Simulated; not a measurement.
# Quasiparticle gap of Bi2Te2PbS2 (R-3m), part 2 of 2

How far does one-shot GW move the HSE06 gap of Bi2Te2PbS2 (R-3m)?

HSE06, then G0W0 on it, plane waves, PAW. Known limits of the many-body steps: finite bands, screening cutoff and k mesh; no spin-orbit coupling in G0W0.

So far. Step 2 (HSE06 levels on the mesh and at listed points): Over mesh and listed points the gap is 0.732 eV, direct, at k = (0.500, 0.500, 0.500).

In doubt: masses and optical values from hybrid runs of this build are listed as unsure (step 3), which bears on the screening that GW takes from such a start.

## 3. One-shot GW

G0W0 replaces the xc potential by a self-energy built once from the orbitals of the start. Levels are corrected in the window of bands that the input names, at points of the mesh.

This step: G0W0 on HSE06, plane waves, PAW.

input.yaml reads:

```yaml
crystal:
  lattice:
    - [2.13505, 1.2326716922, 13.4709566667]
    - [-2.13505, 1.2326716922, 13.4709566667]
    - [0.0, -2.4653433845, 13.4709566667]
  atoms:
    - { symbol: Bi, position: [0.58139, 0.58139, 0.58139] }
    - { symbol: Bi, position: [0.41861, 0.41861, 0.41861] }
    - { symbol: Te, position: [0.87066, 0.87066, 0.87066] }
    - { symbol: Te, position: [0.12934, 0.12934, 0.12934] }
    - { symbol: Pb, position: [0.0, 0.0, 0.0] }
    - { symbol: S, position: [0.29134, 0.29134, 0.29134] }
    - { symbol: S, position: [0.70866, 0.70866, 0.70866] }
kpoints:
  mp_grid: { grid: [4, 4, 4] }
hamiltonian:
  xc: hse06
scf:
  occupations: { method: fixed }
gw:
  n_empty_bands: 1265
  ecut_chi: 190.0
  qp_bands: [v2, c2]
  qp_kpoints: band_edges
  screening: { model: contour_deformation }
```

Run with:

```console
$ dft run input.yaml --threads 3 --pin off --max-ram 64512MiB --backend cuda --events-out ev --progress --plain --runs-dir out --devices 1 --max-vram 24GiB  # rebuilt from the run's record
```

Numbers of over 12 decimals in the logs are rounded to 6 here.

The log of the run:

```text
GPUs: using 1 of 1 available (devices: 1).
[...]
GPU FFT provider: cuFFT
GPU libraries: cuBLAS 13.8.2, cuFFT 12.4.0, cuSOLVER 12.3.4
Crystal: 7 atoms, lattice volume = 212.718 Å³
Basis set: ecut = 420 eV, 4143 PW (Γ)
Bands: 53, of which v1, the nominal top of the filled ones, is band 44 counted from 1 (43 counted from 0)
Symmetry: 12 space group operations
[...]
k-points: 13 of 64
[...]
GPU buffer pool allocated for 884736 grid points (all kernels)
[...]
SCF iter   1: F=—  HF=-52466.093039 eV  |F-HF|=—  |Δ(HF+E_count)|=         —  Δρ=1.01e-3  dr2=3.07e-3  ethr=1.77e-3  ⟨swp⟩=8.7  Hψ=2932  notcnv=0
[...]
SCF iter   6: F=-52466.097700 eV  HF=-52466.097698 eV  |F-HF|=2.44e-6  |Δ(HF+E_count)|=   1.97e-5  Δρ=3.17e-5  dr2=1.61e-6  ethr=1.03e-7  ⟨swp⟩=3.0  Hψ=1576  notcnv=0
SCF 1 stopped early in 6 iterations: F = -52466.097700 eV  dr2 = 1.61e-6
[...]
GPU FFT provider: cuFFT
GPU libraries: cuBLAS 13.8.2, cuFFT 12.4.0, cuSOLVER 12.3.4
[...]
GPU buffer pool allocated for 884736 grid points (all kernels)
[...]
Frozen-core exchange: fock
SCF iter   1: F=—  HF=-52486.935324 eV  |F-HF|=—  |Δ(HF+E_count)|=         —  Δρ=4.80e-3  dr2=5.81e-2  ethr=1.82e-8  ⟨swp⟩=11.8  Hψ=4919  notcnv=0
[...]
SCF iter   8: F=-52486.937932 eV  HF=-52486.937933 eV  |F-HF|=1.19e-6  |Δ(HF+E_count)|=   1.05e-5  Δρ=2.41e-5  dr2=6.05e-6  ethr=1.82e-8  ⟨swp⟩=4.0  Hψ=1860  notcnv=0
SCF 2 stopped early in 8 iterations: F = -52486.937932 eV  dr2 = 6.05e-6
hybrid outer 1: dexx = +2.072e-2 eV, tail = 1.36e-4 eV
GPU FFT provider: cuFFT
GPU libraries: cuBLAS 13.8.2, cuFFT 12.4.0, cuSOLVER 12.3.4
GPU buffer pool allocated for 884736 grid points (all kernels)
[...]
Frozen-core exchange: fock
SCF iter   1: F=—  HF=-52486.937491 eV  |F-HF|=—  |Δ(HF+E_count)|=         —  Δρ=3.13e-5  dr2=8.30e-6  ethr=7.70e-7  ⟨swp⟩=2.4  Hψ=1527  notcnv=0
[...]
SCF iter   4: F=-52486.937493 eV  HF=-52486.937493 eV  |F-HF|=1.75e-9  |Δ(HF+E_count)|=   1.12e-8  Δρ=2.32e-6  dr2=7.37e-9  ethr=1.13e-10  ⟨swp⟩=3.1  Hψ=1622  notcnv=0
SCF 3 converged in 4 iterations: F = -52486.937493 eV  dr2 = 7.37e-9
[...]
NSCF: frozen V_eff on 13 k-points
Exchange-term sweep: 0 of 13 (spin, k) points
Exchange-term sweep: 1 of 13 (spin, k) points
Exchange-term sweep: 2 of 13 (spin, k) points
Exchange-term sweep: 3 of 13 (spin, k) points
Exchange-term sweep: 4 of 13 (spin, k) points
Exchange-term sweep: 5 of 13 (spin, k) points
Exchange-term sweep: 6 of 13 (spin, k) points
Exchange-term sweep: 7 of 13 (spin, k) points
Exchange-term sweep: 8 of 13 (spin, k) points
Exchange-term sweep: 9 of 13 (spin, k) points
Exchange-term sweep: 10 of 13 (spin, k) points
Exchange-term sweep: 11 of 13 (spin, k) points
Exchange-term sweep: 12 of 13 (spin, k) points
Exchange-term sweep: 13 of 13 (spin, k) points
G₀W₀ screening: q 1/13
[... further progress lines ...]
[...]
Free energy (F): -52486.937493 eV
Frozen-core exchange: fock
[...]
Internal energy: -52486.937493 eV  (E = F + TS)
E sigma→0 (E₀):  -52486.937493 eV
Fermi energy:    8.092093 eV
[...]
--- Band table (eV; the first three rows and the last of 13) ---
  k-point 0: bands = [... 40 lower, 7.0562, 7.0562, 7.1702, 7.6967, 9.2525, 9.8118, 10.1096, 10.1096]
  k-point 1: bands = [... 40 lower, 6.4976, 6.7241, 7.1222, 7.4715, 9.8203, 10.1768, 10.5549, 11.1567]
  k-point 2: bands = [... 40 lower, 6.2834, 6.3411, 6.5543, 7.1933, 9.8516, 10.3819, 10.6147, 10.9216]
  k-point 12: bands = [... 40 lower, 6.8636, 7.1076, 7.1076, 8.0921, 8.8240, 9.8786, 9.8786, 10.0726]
  guard bands above this table: 5 of the run's 53 bands. The solve was not asked for them (output.publish_guard_bands: true or output.eigenvalues: true publishes all)
--- G₀W₀: contour deformation, 8 samples at zero and on the imaginary axis and 1 off it, 64 q-points, 1265 empty bands' worth ---
  eigenvalues of the whole cell's RPA ε∞ on this k-mesh (on a slab, of 1 + 4πα/V) = 13.6099, 14.4340, 14.4340; static W/v taken at q = 0 is 0.050986
  bands read: the sum over 1309 bands ends inside a degenerate multiplet in 2 slots, whose members it reads at an even weight; the widest, k=0: bands 1309 to 1310 (counted from 1) at 1/2 each
  gw.qp_kpoints: band_edges: 8 of 13 stored k-points solved, in 1 pass; an edge of the gap read off the rows below is read off those points alone
    valence top: of the k-points left out ik 10 came nearest to being solved in a further pass, in band 44 (counted from 1, as in the quasiparticle table): it holds the edge there only if its correction is more favourable than any solved in that band by at least 0.457 eV; those differ by 0.064 eV
    conduction bottom: of the k-points left out ik 10 came nearest to being solved in a further pass, in band 45 (counted from 1, as in the quasiparticle table): it holds the edge there only if its correction is more favourable than any solved in that band by at least 0.839 eV; those differ by 0.023 eV
    ik  band        ε_KS         Σx   Σc(E_QP)       V_xc       Z   E_QP_lin       E_QP  E_QP is
     0    43      7.1702   -16.6518     0.6555   -15.7242  0.7725     6.9000     6.8981  root
     0    44      7.6967   -14.4630     0.1872   -13.9685  0.7778     7.3878     7.3893  root
     0    45      9.2525    -9.5447    -3.2283   -12.5527  0.7869     9.0328     9.0321  root
     0    46      9.8118    -9.6947    -3.5440   -13.0219  0.7957     9.5925     9.5949  root
     1    43      7.1222   -15.7700     0.8277   -14.6819  0.7660     6.8608     6.8617  root
     1    44      7.4715   -15.7795     0.6137   -14.8969  0.7707     7.2017     7.2026  root
     1    45      9.8203    -9.7208    -3.3692   -12.8855  0.7865     9.6163     9.6158  root
     1    46     10.1768    -9.4258    -3.4694   -12.6903  0.7830     9.9725     9.9719  root
     2    43      6.5543   -14.9166     0.8784   -13.7800  0.7681     6.2988     6.2961  root
     2    44      7.1933   -16.0651     0.6360   -15.1579  0.7713     6.9217     6.9222  root
     2    45      9.8516    -8.8605    -3.3662   -12.0061  0.7917     9.6315     9.6310  root
     2    46     10.3819    -8.8503    -3.4684   -12.1178  0.7923    10.1780    10.1810  root
     6    43      6.6842   -16.3473     1.3615   -14.7843  0.7575     6.4823     6.4828  root
     6    44      7.4604   -15.8430     0.5057   -15.0539  0.7752     7.1767     7.1769  root
     6    45      9.4068    -8.8648    -3.2520   -11.9061  0.7990     9.1963     9.1960  root
     6    46     10.4117    -9.1605    -3.4821   -12.4697  0.7883    10.2392    10.2388  root
     7    43      7.0847   -15.7020     1.0111   -14.4251  0.7680     6.8182     6.8190  root
     7    44      7.8979   -14.8419     0.0410   -14.4896  0.7808     7.5862     7.5867  root
     7    45      9.0339    -9.5228    -3.1007   -12.3985  0.7939     8.8092     8.8088  root
     7    46      9.9588    -9.3809    -3.4215   -12.6382  0.7866     9.7948     9.7946  root
     8    43      6.8642   -16.1192     1.2244   -14.6714  0.7614     6.6402     6.6407  root
     8    44      7.7067   -16.0972     0.5406   -15.2785  0.7741     7.4283     7.4286  root
     8    45      9.5698    -9.2433    -3.3414   -12.3770  0.7944     9.3624     9.3621  root
     8    46     10.4593    -9.5295    -3.5262   -12.8850  0.7846    10.2890    10.2887  root
    11    43      7.2547   -16.4266     0.9561   -15.2346  0.7662     7.0184     7.0188  root
    11    44      7.3439   -16.4640     0.7947   -15.4169  0.7697     7.0911     7.0913  root
    11    45     10.0825    -8.8071    -3.4574   -12.0562  0.7934     9.8745     9.8743  root
    11    46     10.3455    -9.2657    -3.5136   -12.5863  0.7908    10.1528    10.1525  root
    12    43      7.1076   -15.7619     1.0171   -14.4800  0.7680     6.8420     6.8427  root
    12    44      8.0921   -15.4367     0.0466   -15.0740  0.7821     7.7762     7.7760  root
    12    45      8.8240    -9.0306    -3.1179   -11.9215  0.8009     8.5970     8.5968  root
    12    46      9.8786    -9.3381    -3.3919   -12.5681  0.7884     9.7169     9.7166  root
```

It took 6.9 min on 1 × NVIDIA H100 80GB HBM3 (shared by 3 runs) with 3 threads of AMD EPYC 7R13 (Zen 3), shared host; peak memory 6.9 GiB; 10 min of CPU time.

This step gave:

```
bands summed                                    : 1309
RPA ε∞ on this mesh (eigenvalues)               : 13.61, 14.43, 14.43
plane waves in the screening matrix             : 1273
q-points in the mesh                            : 64
G0W0 gap over the corrected points              : 0.8208 eV
k of the valence top                            : -0.5, -0.5, -0.5
k of the conduction bottom                      : -0.5, -0.5, -0.5
starting gap on the mesh                        : 0.7319 eV
Z at the valence top                            : 0.7821
Z at the conduction bottom                      : 0.8009
least direct G0W0 gap over the corrected points : 0.8208 eV
```

Over 8 of 13 irreducible mesh points the G0W0 gap is 0.821 eV, direct, at k = (-0.500, -0.500, -0.500). The HSE06 gap of this run on the mesh is 0.732 eV. The two states that bound the G0W0 gap lie that far apart at the start, so the correction of the gap is 0.821 − 0.732 = +0.089 eV.

Labels follow the order of the start: v1 is the top filled band, c1 the lowest empty one; levels that stay degenerate share a row, the window can cut a multiplet, doubted levels are not marked in this list, bands outside the window were not corrected, and the list may be a part of the corrected levels. The levels before and after the correction (eV, zero at the valence-band top of each column):

```
       conduction bottom  valence top
HSE06               0.73         0.00
 G0W0               0.82         0.00
```

```
                     level  occupation  energy (eV)
HSE06  (-0.5 -0.5 -0.5) v2           2       -0.984
HSE06  (-0.5 -0.5 -0.5) v1           2        0.000
HSE06  (-0.5 -0.5 -0.5) c1           0        0.732
HSE06  (-0.5 -0.5 -0.5) c2           0        1.787
 G0W0  (-0.5 -0.5 -0.5) v2           2       -0.933
 G0W0  (-0.5 -0.5 -0.5) v1           2        0.000
 G0W0  (-0.5 -0.5 -0.5) c1           0        0.821
 G0W0  (-0.5 -0.5 -0.5) c2           0        1.941
```

The parts of the quasiparticle energy for the two states that bound the G0W0 gap, in eV on the run's own scale (QP = start + Σx + Σc − Vxc, with Σc at the quasiparticle energy):

```
             edge                         k  band  start       Σx      Σc      Vxc      Z     QP
      valence top  (-0.500, -0.500, -0.500)    44  8.092  −15.437   0.047  −15.074  0.782  7.776
conduction bottom  (-0.500, -0.500, -0.500)    45  8.824   −9.031  −3.118  −11.921  0.801  8.597
```

For a hybrid start, Vxc holds its share of exact exchange.

## 4. Side by side

Each gap is the least one over the points named; times are wall times on shared hosts, not benchmarks. A G0W0 time includes the run's own self-consistent start. Runs with listed points see these and the mesh alone, so an edge that moves elsewhere is missed. Symmetry makes (0.500, 0.500, 0.500) and (-0.500, -0.500, -0.500) one point.

```
     level   mesh       files, cutoff  bands summed, screening                           points  gap (eV)               valence top         conduction bottom  least direct gap (eV)     time
     HSE06  4×4×4  soft_2 PAW, 420 eV                        -           mesh and listed points     0.732     (0.500, 0.500, 0.500)     (0.500, 0.500, 0.500)                  0.732     76 s
G0W0@HSE06  4×4×4  soft_2 PAW, 420 eV             1309, 190 eV  8 of 13 irreducible mesh points     0.821  (-0.500, -0.500, -0.500)  (-0.500, -0.500, -0.500)                  0.821  6.9 min
```

## 5. Outcome

| Property | Result |
| --- | --- |
| HSE06 gap over mesh and listed points | 0.732 eV, direct, at k = (0.500, 0.500, 0.500) |
| G0W0@HSE06 gap over 8 of 13 irreducible mesh points | 0.821 eV, direct, at k = (-0.500, -0.500, -0.500) |
| GW settings | 4×4×4 mesh, 1265 empty bands, screening to 190 eV |
| known limits | finite bands, screening cutoff and k mesh; no spin-orbit coupling in G0W0 |

In words: Over 8 of 13 irreducible mesh points the G0W0 gap is 0.821 eV, direct, at k = (-0.500, -0.500, -0.500). The HSE06 gap of this run on the mesh is 0.732 eV. The two states that bound the G0W0 gap lie that far apart at the start, so the correction of the gap is 0.821 − 0.732 = +0.089 eV. The valence state moves by 7.776 − 8.092 = −0.316 eV and the conduction state by 8.597 − 8.824 = −0.227 eV, on the run's own scale; how far single levels stand from their limit in bands is not shown. Both edges that HSE06 shows over mesh and listed points lie at k points where levels were corrected. Levels at other points were not corrected, so a lower G0W0 gap elsewhere in the zone is not ruled out. No second run with other bands and screening cutoff is shown, so the distance to the basis limit is not known. On another start, G0W0@PBE runs of this series (4×4×4 mesh, soft_2 PAW; not shown as steps) give 0.485 eV with 251 bands and 57 eV, 0.584 eV with 631 bands and 114 eV and 0.635 eV with 1309 bands and 190 eV. The program doubts an edge level of G0W0@PBE with 631 bands (4×4×4, soft_2 PAW). G0W0 on other starts in this series, not shown as steps and not all at these settings: 0.635 eV on PBE (4×4×4, soft_2 PAW, 1309 bands, 190 eV). Two runs of this series at another level, not shown as steps, test spin-orbit coupling. PBE+SOC against PBE: 0.331 − 0.335 = −0.004 eV, with the same mesh, set of files (read in its fully relativistic form for the spin-orbit run) and cutoff, and both edges at the same k points. The spin-orbit run sees mesh and listed points alone, so its gap is an upper bound: the coupling can move an edge off these points, and the change over the zone, its sign included where it is small, is not known. What spin-orbit coupling does to the G0W0 levels was not computed, so no sum with the G0W0 gap is formed. The G0W0 runs are scalar-relativistic. No pair of G0W0 runs that differ in the mesh alone is shown (4×4×4 is a supercell whose nearest images lie 17 Å apart), so the error from the mesh is not known here. G0W0 is shown with one set of atomic data (soft_2 PAW), so the error from the files is not known here.

[Paths, hosts, dates, memory and timing lines, banners, echoed tables and standing remarks are left out of the program output.]

[Logs are printed without paths, hosts, clocks, repeated set-up lines and the standing remarks that a program may print on its own settings, such as how far it seeks lower states.]

[Runs of the session that timed out or met a known fault of the program may be left out.]

[Cells called generated may have been cut or substituted from an entry of the Crystallography Open Database or the Materials Project.]

[Hosts, paths, dates, database ids (printed as entryN), source tags and the programs' standing remarks are cut or masked in the printed files.]

[Where an RPA ε∞ is given, it is that of the G0W0 mesh and is not shown converged in it. Names of k-points follow the symmetry that the program found, which can be lower than the space group named. Band edges on a path are those of the sampled points; other points can move an edge, and change direct to indirect where valleys lie close.]

[Hybrid gaps are those of their k-mesh and are not shown converged in it.]
